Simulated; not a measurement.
## Lattice dynamics of Te (P3_121, 3 atoms in the cell)

Wanted: phonon frequencies of Te (P3_121, 3 atoms in the cell) and what follows from them.

Method: DFT PBEsol, scalar-relativistic, plane waves, PAW.

Experimental background.

“Anomalous Raman Modes in Tellurides” (2021, arxiv:2102.11580) reports for Te, trigonal, by Raman scattering, 632.8 nm (pure bulk crystalline Te in air, 300 K): Raman mode (A1) about 120 cm⁻¹.

The database entry behind the starting cell differs from later determinations by our own check (inner coordinate of an old entry), so it need not match the best structure at ambient conditions.

## (1) Starting point

Symmetry: P3_121, No. 152, trigonal system. Conventional cell: a = 4.454 Å, b = 4.454 Å, c = 5.924 Å, α = 90.00°, β = 90.00°, γ = 120.00°. Nearest to Te lie 2 Te at 2.86 Å.

## (2) Bringing the structure to rest, k-mesh 9×9×6, smearing width 0.01 eV

The cell and atoms are relaxed, since residual forces and stress would shift the frequencies.

File input.yaml:

```yaml
crystal:
  lattice:
    - [4.454, 0.0, 0.0]
    - [-2.227, 3.8572771485, 0.0]
    - [0.0, 0.0, 5.924]
  atoms:
    - { symbol: Te, position: [0.269, 0.0, 0.3333333333] }
    - { symbol: Te, position: [0.0, 0.269, 0.6666666667] }
    - { symbol: Te, position: [0.731, 0.731, 0.0] }
kpoints:
  mp_grid: { grid: [9, 9, 6] }
hamiltonian:
  xc: pbesol
scf:
  occupations: { method: gaussian, width: 0.01 }
output:
  forces: true
  stress: true
  eigenvalues: true
relax:
  adjacent_minimum: "off"
  f_tol: 0.005
  max_steps: 80
  cell: { stress_tol: 0.05 }
```

Launch:

```sh
> dft run input.yaml --threads 8 --pin off --max-ram 15360MiB --backend cpu --events-out ev --progress --plain --runs-dir out
```

Numbers of over 12 decimals in the logs are rounded to 6 here.

Log:

```text
Engine: dft, aarch64-unknown-linux-gnu
Pseudopotentials: kind: paw
Pseudopotential: Te, paw, valence charge 16, recommended cutoff 420 eV (normal), Te.paw
Functional definition: PBEsol
  exchange = pbesol_x
  correlation = pbesol_c
Crystal: 3 atoms, lattice volume = 101.776 Å³
Basis set: ecut = 420 eV, 1993 PW (Γ), exchange–correlation on 60×60×80 points (8 copies of the dense FFT grid, shifted against one another)
Bands: 29, of which v1, the nominal top of the filled ones, is band 24 counted from 1 (23 counted from 0)
Symmetry: 6 space group operations
Space group: P3121 (ITA 152), of the structure as read, at distance tolerance 4.7e-5 Å
k-points: 62 of 486 (time reversal used)
Non-local potential: Te, projectors of the file, l = 0: 2, l = 1: 2, l = 2: 2, l = 3: 2
PAW form: soft (Blöchl's): semilocal exchange-correlation on the pseudo side does not see the compensation charge
PAW frozen core: Te, regenerated for the run's functional, and the local potential with it (the file was generated under x = pbe(κ = 0.804, μ = 0.219515), c = pbe(β = 0.066725))
PAW one-centre angular grid: Te, 590 points (default); XC on 64 Gauss nodes
Initial density: superposition of atomic densities (neutral atoms: chi_scale 0, normalization atom), corrected by the library's trained network
Initial wavefunctions: pseudopotential atomic-orbital guess
Functional: x = pbesol(κ = 0.804, μ = 0.123457), c = pbesol(β = 0.046)
SCF iter   1: F=—  HF=-20704.508548 eV  |F-HF|=—  |Δ(HF+E_count)|=         —  Δρ=1.82e-3  dr2=2.74e-3  ethr=1.77e-3  ⟨swp⟩=7.9  Hψ=8475  notcnv=0
preconditioner: auto → Resta (q_TF=auto, 2.407 Å⁻¹)  ε∞=4.3  [insulator: Δε(μ)=0.152 eV  Ē_g=8.617 eV  σ=0.010 eV  W_gap=1.00  n_scr=22 (ndim 8)  ℏωp=15.6 eV  f_vac=0.027  D(μ)=0.00/eV (n_scr^D=0)  ε∞_Penn≈4.3]
SCF iter   2: F=—  HF=-20704.505627 eV  |F-HF|=—  |Δ(HF+E_count)|=   2.92e-3  Δρ=1.10e-3  dr2=9.85e-4  ethr=5.71e-6  ⟨swp⟩=2.5  Hψ=3166  notcnv=0  defer=62
SCF iter   3: F=—  HF=-20704.505856 eV  |F-HF|=—  |Δ(HF+E_count)|=   2.29e-4  Δρ=3.17e-4  dr2=1.05e-4  ethr=2.05e-6  ⟨swp⟩=2.0  Hψ=3472  notcnv=0  defer=62
SCF iter   4: F=—  HF=-20704.505817 eV  |F-HF|=—  |Δ(HF+E_count)|=   3.87e-5  Δρ=1.36e-4  dr2=2.87e-5  ethr=2.19e-7  ⟨swp⟩=2.0  Hψ=3221  notcnv=0  defer=62
SCF iter   5: F=—  HF=-20704.505845 eV  |F-HF|=—  |Δ(HF+E_count)|=   2.81e-5  Δρ=2.86e-5  dr2=1.20e-6  ethr=5.98e-8  ⟨swp⟩=2.0  Hψ=2196  notcnv=0  defer=62
SCF iter   6: F=-20704.505846 eV  HF=-20704.505846 eV  |F-HF|=4.88e-8  |Δ(HF+E_count)|=   9.24e-7  Δρ=9.56e-6  dr2=7.48e-8  ethr=2.08e-10  ⟨swp⟩=8.2  Hψ=9326  notcnv=0
SCF 1 converged in 6 iterations: F = -20704.505846 eV  dr2 = 7.48e-8
  greatest PAW one-centre occupation: 0.998 electrons in one spin orbital (limit 2), on the Te atom at site 1 (counted from 0), in its partial waves of l = 2
relax step   1: F+E_penalty+E_count = -20704.50584624 eV  Δ(F+E_penalty+E_count) = +0.000e0 eV  max|allowed force component| = 1.055e-1 eV/Å  Δτ_max = 0.0000 Å  P = -0.957 GPa  Ω = 101.776 Å³  (6 SCF iters, dr2 threshold 1.00e-7 eV, accepted)
Crystal: 3 atoms, lattice volume = 97.294 Å³
Basis set: ecut = 420 eV, 1921 PW (Γ), exchange–correlation on 60×60×80 points (8 copies of the dense FFT grid, shifted against one another)
Initial density: handed on by an earlier stage of this run
Initial wavefunctions: those handed on with the density
iter 1 solved again at ethr=2.52e-6 eV; its pass at ethr=3.10e-3 eV (dr2=1.21e-3 eV) is discarded
SCF iter   1: F=—  HF=-20704.528561 eV  |F-HF|=—  |Δ(HF+E_count)|=         —  Δρ=1.36e-3  dr2=1.19e-3  ethr=2.52e-6  ⟨swp⟩=2.7  Hψ=10605  notcnv=0
preconditioner: auto → Resta (q_TF=auto, 2.425 Å⁻¹)  ε∞=4.3  [insulator: Δε(μ)=0.120 eV  Ē_g=8.726 eV  σ=0.010 eV  W_gap=1.00  n_scr=22 (ndim 8)  ℏωp=16.0 eV  f_vac=0.012  D(μ)=0.00/eV (n_scr^D=0)  ε∞_Penn≈4.3]
SCF iter   2: F=—  HF=-20704.528417 eV  |F-HF|=—  |Δ(HF+E_count)|=   1.45e-4  Δρ=7.69e-4  dr2=4.21e-4  ethr=2.48e-6  ⟨swp⟩=1.0  Hψ=1798  notcnv=0
SCF iter   3: F=—  HF=-20704.528367 eV  |F-HF|=—  |Δ(HF+E_count)|=   4.95e-5  Δρ=8.19e-5  dr2=9.37e-6  ethr=8.78e-7  ⟨swp⟩=2.3  Hψ=2244  notcnv=0
SCF iter   4: F=—  HF=-20704.528372 eV  |F-HF|=—  |Δ(HF+E_count)|=   5.00e-6  Δρ=3.24e-5  dr2=1.41e-6  ethr=1.95e-8  ⟨swp⟩=2.5  Hψ=3111  notcnv=0
SCF iter   5: F=-20704.528373 eV  HF=-20704.528373 eV  |F-HF|=2.45e-8  |Δ(HF+E_count)|=   8.01e-7  Δρ=5.57e-6  dr2=3.61e-8  ethr=6.25e-10  ⟨swp⟩=6.5  Hψ=7441  notcnv=0
SCF 2 converged in 5 iterations: F = -20704.528373 eV  dr2 = 3.61e-8
  greatest PAW one-centre occupation: 0.999 electrons in one spin orbital (limit 2), on the Te atom at site 2 (counted from 0), in its partial waves of l = 2
relax step   2: F+E_penalty+E_count = -20704.52837311 eV  Δ(F+E_penalty+E_count) = -2.253e-2 eV  max|allowed force component| = 1.307e-1 eV/Å  Δτ_max = 0.0335 Å  P = +0.449 GPa  Ω = 97.294 Å³  energy of the carried Pulay correction = +8.188e-4 eV  (5 SCF iters, dr2 threshold 3.00e-7 eV, accepted)
Crystal: 3 atoms, lattice volume = 96.298 Å³
Basis set: ecut = 420 eV, 1897 PW (Γ), exchange–correlation on 60×60×80 points (8 copies of the dense FFT grid, shifted against one another)
iter 1 solved again at ethr=2.21e-6 eV; its pass at ethr=3.10e-3 eV (dr2=1.06e-3 eV) is discarded
SCF iter   1: F=—  HF=-20704.536965 eV  |F-HF|=—  |Δ(HF+E_count)|=         —  Δρ=1.29e-3  dr2=1.10e-3  ethr=2.21e-6  ⟨swp⟩=2.7  Hψ=11578  notcnv=0
preconditioner: auto → Resta (q_TF=auto, 2.429 Å⁻¹)  ε∞=4.4  [insulator: Δε(μ)=0.059 eV  Ē_g=8.703 eV  σ=0.010 eV  W_gap=1.00  n_scr=22 (ndim 8)  ℏωp=16.1 eV  f_vac=0.012  D(μ)=0.00/eV (n_scr^D=0)  ε∞_Penn≈4.4]
SCF iter   2: F=—  HF=-20704.536794 eV  |F-HF|=—  |Δ(HF+E_count)|=   1.71e-4  Δρ=7.18e-4  dr2=3.39e-4  ethr=2.21e-6  ⟨swp⟩=1.0  Hψ=1798  notcnv=0
SCF iter   3: F=—  HF=-20704.536747 eV  |F-HF|=—  |Δ(HF+E_count)|=   4.65e-5  Δρ=5.78e-5  dr2=3.11e-6  ethr=7.06e-7  ⟨swp⟩=2.0  Hψ=2356  notcnv=0
SCF iter   4: F=—  HF=-20704.536748 eV  |F-HF|=—  |Δ(HF+E_count)|=   8.24e-7  Δρ=1.96e-5  dr2=3.67e-7  ethr=6.25e-10  ⟨swp⟩=7.2  Hψ=8759  notcnv=0
SCF iter   5: F=-20704.536748 eV  HF=-20704.536748 eV  |F-HF|=1.12e-8  |Δ(HF+E_count)|=   9.53e-8  Δρ=4.49e-6  dr2=2.21e-8  ethr=6.25e-10  ⟨swp⟩=5.4  Hψ=6127  notcnv=0
SCF 3 converged in 5 iterations: F = -20704.536748 eV  dr2 = 2.21e-8
  greatest PAW one-centre occupation: 0.998 electrons in one spin orbital (limit 2), on the Te atom at site 0 (counted from 0), in its partial waves of l = 2
relax step   3: F+E_penalty+E_count = -20704.53674819 eV  Δ(F+E_penalty+E_count) = -8.375e-3 eV  max|allowed force component| = 3.376e-3 eV/Å  Δτ_max = 0.0321 Å  P = +0.133 GPa  Ω = 96.298 Å³  energy of the carried Pulay correction = +1.009e-3 eV  (5 SCF iters, dr2 threshold 3.00e-7 eV, accepted)
[...]
relax step   4: F+E_penalty+E_count = -20704.53780988 eV  Δ(F+E_penalty+E_count) = -1.062e-3 eV  max|allowed force component| = 4.541e-3 eV/Å  Δτ_max = 0.0014 Å  P = +0.006 GPa  Ω = 96.222 Å³  energy of the carried Pulay correction = +1.024e-3 eV  (3 SCF iters, dr2 threshold 3.00e-7 eV, accepted)
[...]
relax step   5: F+E_penalty+E_count = -20704.53788571 eV  Δ(F+E_penalty+E_count) = -7.583e-5 eV  max|allowed force component| = 1.223e-3 eV/Å  Δτ_max = 0.0007 Å  P = +0.001 GPa  Ω = 96.178 Å³  energy of the carried Pulay correction = +1.032e-3 eV  (5 SCF iters, dr2 threshold 1.15e-8 eV, accepted)
Initial wavefunctions: pseudopotential atomic-orbital guess (no wavefunctions were taken with the density)
iter 1 solved again at ethr=1.96e-7 eV; its pass at ethr=3.10e-3 eV (dr2=9.40e-5 eV) is discarded
SCF iter   1: F=—  HF=-20704.536929 eV  |F-HF|=—  |Δ(HF+E_count)|=         —  Δρ=5.73e-5  dr2=4.53e-7  ethr=1.96e-7  ⟨swp⟩=3.1  Hψ=13106  notcnv=0
preconditioner: auto → LDOS  [insulator: Δε(μ)=0.013 eV  Ē_g=8.700 eV  σ=0.010 eV  W_gap=0.61  n_scr=22 (ndim 8)  ℏωp=16.1 eV  f_vac=0.011  D(μ)=0.87/eV (n_scr^D=2)  ε∞_Penn≈4.4  β→1.0]
SCF iter   2: F=—  HF=-20704.536929 eV  |F-HF|=—  |Δ(HF+E_count)|=   6.97e-7  Δρ=1.40e-5  dr2=1.31e-7  ethr=9.44e-10  ⟨swp⟩=2.0  Hψ=3287  notcnv=0
SCF iter   3: F=—  HF=-20704.536929 eV  |F-HF|=—  |Δ(HF+E_count)|=   1.25e-7  Δρ=2.87e-6  dr2=6.80e-9  ethr=2.73e-10  ⟨swp⟩=2.0  Hψ=3287  notcnv=0
SCF iter   4: F=—  HF=-20704.536929 eV  |F-HF|=—  |Δ(HF+E_count)|=   5.67e-9  Δρ=4.13e-7  dr2=1.34e-10  ethr=1.42e-11  ⟨swp⟩=2.0  Hψ=3287  notcnv=0
SCF iter   5: F=-20704.536929 eV  HF=-20704.536929 eV  |F-HF|=1.09e-11  |Δ(HF+E_count)|=  8.73e-11  Δρ=1.16e-7  dr2=1.69e-11  ethr=1.00e-12  ⟨swp⟩=7.0  Hψ=8958  notcnv=0
SCF 6 converged in 5 iterations: F = -20704.536929 eV  dr2 = 1.69e-11
relax step   6: F+E_penalty+E_count = -20704.53692927 eV  Δ(F+E_penalty+E_count) = +9.564e-4 eV  max|allowed force component| = 1.200e-3 eV/Å  Δτ_max = 0.0000 Å  P = -0.002 GPa  Ω = 96.178 Å³  stress off target by 1.02e-2 GPa  SCF on the basis re-selected at this cell (its energy is not comparable with the rows above)  (5 SCF iters)
basis re-selected at this cell: Δ(F+E_penalty+E_count) = +9.564e-4 eV, ΔP = -0.003 GPa vs the last step (what re-selecting the basis moved, of the pressure what is left beyond the Pulay correction that the steps carried, after the strain that the cell walked since its last selection, with what the two solves' SCF thresholds leave and, on support functions, any second-order correction that the steps lacked; it is no m [...]
SCF converged after 5 iterations
Free energy (F): -20704.536929 eV
Harris-Foulkes:  -20704.536929 eV  (|F-HF|=1.09e-11)
Internal energy: -20704.536886 eV  (E = F + TS)
E sigma→0 (E₀):  -20704.536908 eV
Entropy (-TS):   -0.000043 eV (-0.014 meV/atom)
Fermi energy:    9.551893 eV
--- Per-component energies (eV) ---
  E_band       = -765.976156
  E_kinetic    = 542.065688
  E_local      = -3631.893893  (includes V_loc(G=0)·N_el)
  E_nonlocal   = -924.191309
  E_hartree    = 2349.701031
  E_xc         = -370.327597
  E_vxc        = -312.648709  (∫ρ·V_xc dr)
  E_paw        = -13752.871154  (= ΣΔE_a)
  E_vpaw       = -1138.709285  (= ΣTr[D̂ρ^β])
  E_aug_tail   = -0.000629  (compensation charges beyond the density's cutoff)
  E_ewald      = -4918.143469
  E_core_change = 1.124446  (= ΣΔE_core)
  E_smearing   = -0.000043  (= −TS)
  E_closure    = -0.000000  (closes the sum)
  Σ components = -20704.536929   (vs F -20704.536929, Δ=0.00e0)
--- Forces (eV/Å), atoms counted from 1 ---
  atom   1  Te    -0.00120013     0.00000000     0.00000000
  atom   2  Te     0.00060007    -0.00103935     0.00000000
  atom   3  Te     0.00060007     0.00103935    -0.00000000
  max |Σ_I F_I| component: 6.94e-18 eV/Å
--- Stress (GPa, compression-positive) ---
       -0.007833       0.000000      -0.000000
        0.000000      -0.007833      -0.000000
       -0.000000      -0.000000       0.010247
  P = ⅓ Tr σ = -0.0018 GPa (-0.018 kbar)
--- Band table (eV; the first three rows and the last of 62) ---
  k-point 0: bands = [... 20 lower, 6.9220, 7.7549, 7.7549, 8.4048, 10.5347, 10.5347, 11.2051, 14.3675, ... 1 higher]
  k-point 1: bands = [... 20 lower, 7.0624, 7.8694, 8.0114, 8.4492, 10.3046, 10.3455, 10.9130, 13.7961, ... 1 higher]
  k-point 2: bands = [... 20 lower, 6.9873, 8.1193, 8.4412, 8.5732, 9.9061, 9.9765, 10.3142, 13.3572, ... 1 higher]
  k-point 61: bands = [... 20 lower, 4.1106, 8.6558, 9.5439, 9.5439, 9.5565, 10.4761, 10.4761, 15.5362, ... 1 higher]
--- Relaxed structure (5 steps of the walk, 5 accepted, 1 SCFs on fresh bases) ---
  F+E_penalty+E_count = -20704.53692927 eV   max|allowed force component| = 1.200e-3 eV/Å   (the final SCF, on the basis selected at the relaxed cell)
  cell:  # Å, volume = 96.1782 Å³
    - [4.319600, 0.0, 0]
    - [-2.159800, 3.740883, 0]
    - [0, 0, 5.951944]
  atoms:
    - { symbol: Te, position: [0.283870, 0, 0.333333] }
    - { symbol: Te, position: [2.7755575615628914e-17, 0.283870, 0.666667] }
    - { symbol: Te, position: [0.716130, 0.716130, 0] }
```

Run time: 11 s. Hardware: 8 threads of Arm Neoverse V2, shared host; peak memory 0.53 GiB; 85 s of CPU time.

The steps of the relaxation:

| step | energy less that of the first step (eV) | largest force component (eV/Å) | pressure (GPa) | volume (Å³) |
| --- | --- | --- | --- | --- |
| 1 | 0.0000 | 0.1055 | -0.96 | 101.78 |
| 2 | -0.0225 | 0.1307 | 0.45 | 97.29 |
| 3 | -0.0309 | 0.0034 | 0.13 | 96.30 |
| 4 | -0.0320 | 0.0045 | 0.01 | 96.22 |
| 5 | -0.0320 | 0.0012 | 0.00 | 96.18 |
| 6* | -0.0311 | 0.0012 | 0.00 | 96.18 |

Relaxation steps marked * repeat the geometry before them on a plane-wave basis chosen anew for their cell, so energy and pressure can jump there.

The run keeps the 6 symmetry operations that it works with, so distortions that break them were not tested.

| conventional cell, symmetrised | before | after | change |
| --- | --- | --- | --- |
| a (Å) | 4.454 | 4.320 | -3.0 % |
| b (Å) | 4.454 | 4.320 | -3.0 % |
| c (Å) | 5.924 | 5.952 | +0.5 % |
| volume (Å³/atom) | 33.93 | 32.06 | -5.5 % |

The atoms that moved most (Å, as changes of fractional coordinates times the final cell):

| atom | dx | dy | dz | length |
| --- | --- | --- | --- | --- |
| Te2 | -0.032 | 0.056 | 0.000 | 0.064 |
| Te1 | 0.064 | 0.000 | 0.000 | 0.064 |
| Te3 | -0.032 | -0.056 | 0.000 | 0.064 |

Final coordinates:

```cif
data_structure
_symmetry_space_group_name_H-M 'P 1'
_symmetry_Int_Tables_number 1
_cell_length_a 4.3196
_cell_length_b 4.3196
_cell_length_c 5.9519
_cell_angle_alpha 90.000
_cell_angle_beta 90.000
_cell_angle_gamma 120.000
_cell_volume 96.18
loop_
_atom_site_label
_atom_site_type_symbol
_atom_site_fract_x
_atom_site_fract_y
_atom_site_fract_z
_atom_site_occupancy
Te1 Te 0.28387 0.00000 0.33333 1
Te2 Te 0.00000 0.28387 0.66667 1
Te3 Te 0.71613 0.71613 0.00000 1
```

This step gave:

- pressure: -0.001806 GPa
- volume per atom: 32.06 Å³
- gap on the k-mesh: 0.01260 eV
- direct gap on mesh: 0.01260 eV

In this step the volume went from 33.93 to 32.06 Å³/atom.

## (3) Bringing the structure to rest, k-mesh 15×15×8, smearing width 0.1 eV

The relaxation is repeated from its end, on the mesh and smearing that suit the cell and gap now reached.

File input.yaml:

```yaml
crystal:
  lattice:
    - [4.3196001714, 0.0, 0.0]
    - [-2.1598000857, 3.7408834826, 0.0]
    - [0.0, 0.0, 5.9519437106]
  atoms:
    - { symbol: Te, position: [0.2838702867, 0.0, 0.3333333333] }
    - { symbol: Te, position: [0.0, 0.2838702867, 0.6666666667] }
    - { symbol: Te, position: [0.7161297133, 0.7161297133, 0.0] }
kpoints:
  mp_grid: { grid: [15, 15, 8] }
hamiltonian:
  xc: pbesol
scf:
  occupations: { method: gaussian, width: 0.1 }
output:
  forces: true
  stress: true
  eigenvalues: true
  write_density: true
  write_potential: true
  elf: true
  volumetric_format: npy
relax:
  adjacent_minimum: "off"
  f_tol: 0.005
  max_steps: 80
  cell: { stress_tol: 0.05 }
```

Log:

```text
[...]
Crystal: 3 atoms, lattice volume = 96.178 Å³
Basis set: ecut = 420 eV, 1897 PW (Γ), exchange–correlation on 60×60×80 points (8 copies of the dense FFT grid, shifted against one another)
Bands: 29, of which v1, the nominal top of the filled ones, is band 24 counted from 1 (23 counted from 0)
Symmetry: 6 space group operations
[...]
k-points: 192 of 1800 (time reversal used)
[...]
--- Relaxed structure (1 steps of the walk, 1 accepted, 1 SCFs on fresh bases) ---
[...]
cell:  # Å, volume = 96.1782 Å³
    - [4.319600, 0.0, 0.0]
    - [-2.159800, 3.740883, 0.0]
    - [0.0, 0.0, 5.9519437106]
  atoms:
    - { symbol: Te, position: [0.2838702867, 0.0, 0.333333] }
    - { symbol: Te, position: [2.7755575615628914e-17, 0.283870, 0.666667] }
    - { symbol: Te, position: [0.7161297133, 0.716130, 0.0] }
[key lines of the parts left out:]
SCF converged after 5 iterations
Free energy (F): -20704.538675 eV
Fermi energy:    9.581978 eV
P = ⅓ Tr σ = -0.0090 GPa (-0.090 kbar)
```

Run time: 13 s. Hardware: 8 threads; peak memory 0.74 GiB; 96 s of CPU time.

Little changed from the start: no atom moved by 0.005 Å and no cell edge by 0.1 %.

Numbers from this step:

- pressure: -0.009013 GPa
- gap on the k-mesh: 0 eV

In this step the volume went from 32.06 to 32.06 Å³/atom.

## (4) Relaxing to small forces for the phonons

Phonons need a cell at rest on their own settings, so the relaxation is repeated with tight tolerances on forces and stress, using the mesh and the filling of the phonon run that follows.

input.yaml, the sections that differ from step 3:

```yaml
scf:
  occupations: { method: methfessel_paxton, width: 0.2 }
output:
  forces: true
  stress: true
  eigenvalues: true
relax:
  adjacent_minimum: "off"
  f_tol: 0.001
  max_steps: 60
  cell: { stress_tol: 0.01 }
# crystal, kpoints, hamiltonian: as in step 3
```

Log:

```text
[...]
Crystal: 3 atoms, lattice volume = 96.178 Å³
Basis set: ecut = 420 eV, 1897 PW (Γ), exchange–correlation on 60×60×80 points (8 copies of the dense FFT grid, shifted against one another)
Bands: 29, of which v1, the nominal top of the filled ones, is band 24 counted from 1 (23 counted from 0)
Symmetry: 6 space group operations
[...]
k-points: 192 of 1800 (time reversal used)
[...]
--- Relaxed structure (4 steps of the walk, 4 accepted, 1 SCFs on fresh bases) ---
[...]
cell:  # Å, volume = 96.1179 Å³
    - [4.316386, 0.0, 0.0]
    - [-2.158193, 3.738100, 0]
    - [0.0, 0, 5.957075]
  atoms:
    - { symbol: Te, position: [0.283865, 0, 0.333333] }
    - { symbol: Te, position: [0, 0.283865, 0.666667] }
    - { symbol: Te, position: [0.716135, 0.716135, 0] }
[key lines of the parts left out:]
SCF converged after 5 iterations
Free energy (F): -20704.538047 eV
Fermi energy:    9.587656 eV
P = ⅓ Tr σ = 0.0004 GPa (0.004 kbar)
```

The job ended after 25 s (8 threads; peak memory 0.75 GiB; 3.2 min of CPU time).

(Part 1 of 2 ends here.)

[Logs are printed without paths, hosts, clocks, repeated set-up lines and the standing remarks that a program may print on its own settings, such as how far it seeks lower states.]

[Hosts, paths, dates, database ids (printed as entryN), source tags and the programs' standing remarks are cut or masked in the printed files.]
